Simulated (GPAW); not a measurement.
# Calculated records

## How BeTe absorbs and reflects light

The structure is cubic, space group F-43m (No. 216). Conventional cell: a = 5.540 Å, b = 5.540 Å, c = 5.540 Å, α = 90.00°, β = 90.00°, γ = 90.00°. Nearest to Te lie 4 Be at 2.40 Å. Nearest to Be lie 4 Te at 2.40 Å. Farther neighbours and most contacts between anions are not listed.

```
method                                                                                           : DFT, PBE, plane-wave PAW (GPAW data sets), scalar-relativistic, RPA, optical limit (and 2 further levels or steps)
program                                                                                          : GPAW 26.7.0
settings of one run                                                                              : response mesh 16×16×16, line width 0.1 eV, local field cutoff 50 eV, cutoff 400 eV, RPA kernel
cost                                                                                             : 3 runs, 65 s in all on 1 thread of Arm Neoverse V2, shared host (the runs of this entry)
notes                                                                                            : The database entry behind the starting cell differs from later determinations by our own check (an axis about 1.5 % short against later determinations). Excitons and phonon-assisted transitions are missing; PBE gaps are as a rule too small, which pulls the onset down and ε∞ up. Distinct maxima of Im ε, read by a parabola through the highest points, lie at 5.11 eV (23), 5.48 eV (23) and 6.53 eV (11). Spin-orbit coupling is left out although heavy atoms are present.
electronic dielectric constant ε∞, mean over x, y and z (by symmetry where fewer were run) (RPA) : 7.02
main peak of Im epsilon, first axis                                                              : 5.48 eV
```

At this level (PBE, RPA) BeTe has ε∞ = 7.02 and n = 2.68 at 1550 nm, and Im ε peaks at 5.5 eV. On the mesh the gap is 1.86 eV and the least direct gap 3.58 eV, so on this mesh the band edges lie at different points.

[Machine, clock and banner lines and Python warnings are left out of the logs.]

[Logs are printed without paths, hosts, clocks, repeated set-up lines and the standing remarks that a program may print on its own settings, such as how far it seeks lower states.]

[Hosts, paths, dates, database ids (printed as entryN), source tags and the programs' standing remarks are cut or masked in the printed files.]
